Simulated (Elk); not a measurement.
# CrPdO2: a ladder in all numerical settings together

Wanted: the cheapest choice of all numerical settings together that holds the magnetic results of CrPdO2.

Method: PBE with U = 3.00 eV, J = 0.90 eV on Cr d (around mean field); all-electron APW+lo, Dirac cores, scalar-relativistic bands, in Elk 11.2.3 (patched build).

## 1. Starting point

The structure is trigonal, space group R-3m (No. 166). Conventional cell: a = 2.944 Å, b = 2.944 Å, c = 18.058 Å, α = 90.00°, β = 90.00°, γ = 120.00°. Nearest to Cr lie 6 O at 1.97 Å. Nearest to Pd lie 2 O at 2.01 Å. O has 3 Cr at 1.97 Å and 1 Pd at 2.01 Å nearest. Farther neighbours and most contacts between anions are not listed.

Structure file:

```cif
data_structure
_symmetry_space_group_name_H-M 'R-3m:H'
_symmetry_Int_Tables_number 166
_cell_length_a 2.9441
_cell_length_b 2.9441
_cell_length_c 18.0582
_cell_angle_alpha 90.000
_cell_angle_beta 90.000
_cell_angle_gamma 120.000
_cell_volume 135.55
loop_
_atom_site_label
_atom_site_type_symbol
_atom_site_symmetry_multiplicity
_atom_site_Wyckoff_symbol
_atom_site_fract_x
_atom_site_fract_y
_atom_site_fract_z
_atom_site_occupancy
Cr1 Cr 3 b 0.33333 0.66667 0.16667 1
Pd1 Pd 3 a 0.00000 0.00000 0.00000 1
O1 O 6 c 0.66667 0.33333 0.22201 1
```

The cell comes from a database of computed structures and need not be the stable phase.

## 2. Rung 1 (rgkmax 5, mesh 4×4×4), start ferro +

Several settings change at once from rung to rung, from a quick look to a careful run; the headings and inputs name them.

Moments are seeded by fields in the spheres (the last three columns under atoms), set against the wanted direction and reduced each loop.

elk.in reads:

```
tasks
  0

xctype
  20

rgkmax
  5.0

nempty
  4

swidth
  0.003

reducebf
  0.6

epsengy
  1e-05

maxscl
  100

lmaxi
  2

lmaxapw
  6

lmaxo
  4

gmaxvr
  10.0

spinpol
  .true.

sppath
  './'

avec
  2.78178322832 1.60606329560 11.37501297425
  -2.78178322832 1.60606329560 11.37501297425
  0.00000000000 -3.21212659139 11.37501297425

atoms
  3
  'Cr.in'
  1
  0.5000000000 0.5000000000 0.5000000000   0.000000 0.000000 -0.300000
  'Pd.in'
  1
  0.0000000000 0.0000000000 0.0000000000   0.000000 0.000000 0.000000
  'O.in'
  2
  0.8886740900 0.8886740900 0.8886740900   0.000000 0.000000 0.000000
  0.1113259100 0.1113259100 0.1113259100   0.000000 0.000000 0.000000

ngridk
  4 4 4

dft+u
  2 1
  1 2 0.110248 0.033074
```

The run is started by

```console
$ OMP_NUM_THREADS=2 elk
```

Numbers of over 12 decimals in the logs are rounded to 6 here.

The program printed:

```text
Warning(init1): few empty states an atom for a second variation :    4.000000000
 they are its basis, with spin, DFT+U, afieldc (12 by default), in Hartree-Fock and RDMFT; 30 and more for pressures
Warning(gndstate): forces or DFT+U at lmaxo under 8 : 4
  [figures from our tests cut]: type lmaxo 8 and lmaxapw 10

--- INFO.OUT ---
┌─────────────────────────┐
│ Elk code version 11.2.3 │
└─────────────────────────┘

All units are atomic (Hartree, Bohr, etc.)

┌─────────────────────────────────────────────────┐
│ Ground-state run starting from atomic densities │
└─────────────────────────────────────────────────┘

Lattice vectors :
   2.781783228       1.606063296       11.37501297
  -2.781783228       1.606063296       11.37501297
   0.000000000      -3.212126591       11.37501297

Species : 1 (Cr)
 parameters loaded from : Cr.in
 name : chromium
 nuclear charge    :   -24.00000000
 electronic charge :    24.00000000
 atomic mass :    94783.09202
 muffin-tin radius :    2.242876965
 number of radial points in muffin-tin :    993
 inner part over the whole radius :   0.9901490982E-02
 number on inner part of muffin-tin    :    698
 approximate nuclear radius :   0.6987106690E-04
 number of mesh points to nuclear radius :    330
 atomic positions (lattice), magnetic fields (Cartesian) :
  1 :   0.00000000  0.00000000  0.00000000    0.00000000  0.00000000 -0.30000000

Species : 2 (Pd)
 parameters loaded from : Pd.in
 name : palladium
 nuclear charge    :   -46.00000000
 electronic charge :    46.00000000
 atomic mass :    193991.7927
 muffin-tin radius :    2.215318780
 number of radial points in muffin-tin :    993
 inner part over the whole radius :   0.9928259364E-02
 number on inner part of muffin-tin    :    704
 approximate nuclear radius :   0.8586907259E-04
 number of mesh points to nuclear radius :    357
 atomic positions (lattice), magnetic fields (Cartesian) :
  1 :   0.50000000  0.50000000  0.50000000    0.00000000  0.00000000  0.00000000

Species : 3 (O)
 parameters loaded from : O.in
 name : oxygen
 nuclear charge    :   -8.000000000
 electronic charge :    8.000000000
 atomic mass :    29165.12205
 muffin-tin radius :    1.433275229
 number of radial points in muffin-tin :    593
 inner part over the whole radius :   0.9934608249E-02
 number on inner part of muffin-tin    :    405
 approximate nuclear radius :   0.5115538663E-04
 number of mesh points to nuclear radius :    176
 atomic positions (lattice), magnetic fields (Cartesian) :
  1 :   0.38867409  0.38867409  0.38867409    0.00000000  0.00000000  0.00000000
  2 :  -0.38867409 -0.38867409 -0.38867409    0.00000000  0.00000000  0.00000000

Total number of atoms per unit cell :    4
Total muffin-tin volume :    117.4681634
 ratio of muffin-tin to unit cell volume :   0.3852397445

Spin treatment :
 spin-polarised
 global magnetic field (Cartesian) :    0.000000000       0.000000000       0.000000000
 collinear magnetisation in z-direction

Number of Bravais lattice symmetries :   12
Number of crystal symmetries         :   12
Crystal has inversion symmetry
Real symmetric eigensolver will be used

k-point grid :      4     4     4
k-point offset :    0.000000000       0.000000000       0.000000000
k-point set is reduced with full crystal symmetry group
Total number of k-points :       13

Muffin-tin radius times maximum |G+k| :    5.000000000
 using average radius
Maximum |G+k| for APW functions       :    2.730470032
Maximum (1/2)|G+k|²                   :    3.727733299
Maximum |G| for potential and density :    10.00000000
Constant for pseudocharge density :    6
 order of it for each species :   11  11  10
 order of it for pair densities of each species (exact exchange by exxq0 0: 11) :    6   5   3
Radial integration step length :    1

G-vector grid sizes :     40    40    40
Number of G-vectors :     5167

Maximum angular momentum used for
 APW functions            :    6
 outer part of muffin-tin :    4
 inner part of muffin-tin :    2

Number of empty states         :     16
Total number of valence states :     78
Total number of core states    :     42

Third-order local-orbitals added for an l without core states : T
Total number of local-orbitals :     57

Exchange-correlation functional :     20     0     0
 Perdew-Burke-Ernzerhof, Phys. Rev. Lett. 77, 3865 (1996)
 gradient requirement :    1
 generalised gradient approximation (GGA)

DFT+U calculation
 around mean field (AMF)
 see Phys. Rev. B 49, 14211 (1994)
 species : 1 (Cr), l = 2, U =   0.11024800, J =   0.03307400

Smearing type :    3
 Fermi-Dirac
Smearing width :   0.3000000000E-02
Effective electronic temperature (K) :    947.3250744

Mixing type :    3
 Broyden mixing, J. Phys. A: Math. Gen. 17, L317 (1984)

Kohn-Sham potential initialised from atomic data

┌──────────────────────────────┐
│ Self-consistent loop started │
└──────────────────────────────┘

┌─────────────────┐
│ Loop number : 1 │
└─────────────────┘

Energies :
 Fermi                       :     0.254516
 sum of occupied eigenvalues :     -3706.8926721289
 electron kinetic            :      6467.5127378914
 core electron kinetic       :      6178.3044365694
 Coulomb                     :     -12506.304052671
 Coulomb potential           :     -9943.4089960147
 nuclear-nuclear             :     -786.96912059640
 electron-nuclear            :     -13518.442973757
 Hartree                     :      1799.1080416822
 Madelung                    :     -7534.5995546639
 xc potential                :     -230.90432840630
 xc effective B-field        :    -0.95105836217054E-01
 external B-field            :      0.000000
 exchange                    :     -204.91157556424
 correlation                 :     -4.079425
 DFT+U                       :     0.21355437110747E-01
 electron entropic           :    -0.25733355556055E-02
 total energy                :     -6247.7635333491
 (external B-field energy excluded from total)

Density of states at Fermi energy :    88.65061296
 (states/Hartree/unit cell)

Estimated indirect band gap :   0.1194552622E-02
 from k-point 13 to k-point 13
Estimated direct band gap   :   0.1194552622E-02
 at k-point 13

Charges :
 core                        :    42.00000000
 valence                     :    44.00000000
 interstitial                :    7.317174993
 muffin-tins (core leakage)
  species : 1 (Cr)
   atom 1                    :    22.59817843     ( -0.2194971742E-06)
  species : 2 (Pd)
   atom 1                    :    42.11596083     ( -0.4906026447E-06)
  species : 3 (O)
   atom 1                    :    6.984342870     (  0.5657109294E-06)
   atom 2                    :    6.984342870     (  0.5657109294E-06)
 total in muffin-tins        :    78.68282501
 total calculated charge     :    85.98564624
 total charge                :    86.00000000
 error                       :   0.1435375727E-01

Moments :
 interstitial                :   0.1691280890
 muffin-tins
  species : 1 (Cr)
   atom 1                    :    2.089471249
  species : 2 (Pd)
   atom 1                    :  -0.3239479738E-01
  species : 3 (O)
   atom 1                    :   0.6119711802E-02
   atom 2                    :   0.6119711802E-02
 total in muffin-tins        :    2.069315875
 total moment                :    2.238443964

[... earlier loops left out ...]

┌──────────────────┐
│ Loop number : 26 │
└──────────────────┘

Energies :
 Fermi                       :     0.261403
 sum of occupied eigenvalues :     -3706.7572803322
 electron kinetic            :      6483.7695522822
 core electron kinetic       :      6177.2949930086
 Coulomb                     :     -12521.969941951
 Coulomb potential           :     -9917.2139188531
 nuclear-nuclear             :     -786.96912059640
 electron-nuclear            :     -13576.496579908
 Hartree                     :      1841.4957585530
 Madelung                    :     -7563.3629825247
 xc potential                :     -273.22474431065
 xc effective B-field        :    -0.88169430088850E-01
 external B-field            :      0.000000
 exchange                    :     -205.89456994432
 correlation                 :     -4.094044
 DFT+U                       :     0.64059906613463E-01
 electron entropic           :    -0.89931406042301E-03
 total energy                :     -6248.1258431062
 (external B-field energy excluded from total)

Density of states at Fermi energy :    31.03334854
 (states/Hartree/unit cell)

Estimated indirect band gap :   0.2305597202E-01
 from k-point 3 to k-point 5
Estimated direct band gap   :   0.2463733199E-01
 at k-point 7

Charges :
 core                        :    42.00000000
 valence                     :    44.00000000
 interstitial                :    6.641991867
 muffin-tins (core leakage)
  species : 1 (Cr)
   atom 1                    :    22.50190952     ( -0.2195047575E-06)
  species : 2 (Pd)
   atom 1                    :    43.86841997     ( -0.4995335701E-06)
  species : 3 (O)
   atom 1                    :    6.493839324     (  0.5745639056E-06)
   atom 2                    :    6.493839324     (  0.5745639056E-06)
 total in muffin-tins        :    79.35800813
 total calculated charge     :    85.98811829
 total charge                :    86.00000000
 error                       :   0.1188171331E-01

Moments :
 interstitial                :  -0.6778004610E-01
 muffin-tins
  species : 1 (Cr)
   atom 1                    :  -0.8139100472
  species : 2 (Pd)
   atom 1                    :   0.4040087292E-01
  species : 3 (O)
   atom 1                    :  -0.3373260238E-01
   atom 2                    :  -0.3373260238E-01
 total in muffin-tins        :  -0.8409743791
 total moment                :  -0.9087544252

┌──────────────────────────────┐
│ Self-consistent loop stopped │
└──────────────────────────────┘

Warning : forces or DFT+U at lmaxo under 8 : 4

Wrote STATE.OUT
```

The job ended after 42 s (2 threads of Arm Neoverse V2, shared host; peak memory 0.12 GiB).

Spin moment in the muffin-tin sphere by atom:

```
atom  spin moment in the muffin-tin sphere (μB)
 Cr1                                     -0.814
 Pd2                                      0.040
  O3                                     -0.034
  O4                                     -0.034
```

This step gave:

```yaml
magnetization: -0.9088 μB
final_state: ferromagnetic
```

The seeded moments ended reversed as a whole, which leaves the pattern as it was.

After 26 cycles the largest moment stands at 0.814 μB.

(Continued in part 2 of 2.)

[Logs and program files are shortened in this print: banners, set-up blocks, solver, clock and traceback lines can be left out without a mark of their own.]

[Logs are printed without paths, hosts, clocks, repeated set-up lines and the standing remarks that a program may print on its own settings, such as how far it seeks lower states.]

[Hosts, paths, dates, database ids (printed as entryN), source tags and the programs' standing remarks are cut or masked in the printed files.]

[Where a cell is said to come from a database of computed structures, the database is the Materials Project.]
